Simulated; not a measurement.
```json
{"subject": "Lattice dynamics of Au (Fm-3m, 1 atom in the cell)", "lattice_ang": [[0.0, 2.0415, 2.0415], [2.0415, 0.0, 2.0415], [2.0415, 2.0415, 0.0]], "atoms": [["Au", 0.0, 0.0, 0.0]], "method": "DFT PBEsol, scalar-relativistic, plane waves, PAW", "program": "unnamed code", "settings_of_one_run": "cutoff 420 eV, 24×24×24 k-mesh, 4×4×4 q-mesh, Methfessel-Paxton occupations, smearing width 0.2 eV", "cost": "3 runs, 4.9 min in all on 4 threads of Arm Neoverse V2, shared host (the runs of this entry)", "notes": "The database entry behind the starting cell differs from later determinations by our own check (0.1 to 0.3 % short, probably kX units). With no gap, or one that is small against the smearing, the frequencies hang on the k mesh and the smearing, most of all near Kohn anomalies. Spin-orbit coupling is left out, which can matter for the heavy elements here. These are harmonic frequencies at zero temperature: anharmonic shifts, linewidths and thermal expansion are left out.", "results": {"space_group_after_relaxation_within_0p01_a": "Fm-3m", "volume_per_atom": "17.0 Å³", "electronic_character": "no gap on this mesh", "lowest_mode_on_the_q_mesh_acoustic_modes_at_gamma_apart": "37.6 cm⁻¹", "highest_frequency_on_the_path_or_at_a_solved_wavevector": "152 cm⁻¹", "zero_point_energy_per_atom": "16.6 meV", "heat_capacity_at_300_k": "24.5 J/(mol atoms K)", "vibrational_entropy_at_300_k": "48.4 J/(mol atoms K)", "debye_temperature_second_moment": "177 K", "imaginary_modes_on_the_4x4x4_q_mesh": "none"}}
```

[Logs are printed without paths, hosts, clocks, repeated set-up lines and the standing remarks that a program may print on its own settings, such as how far it seeks lower states.]

[Hosts, paths, dates, database ids (printed as entryN), source tags and the programs' standing remarks are cut or masked in the printed files.]
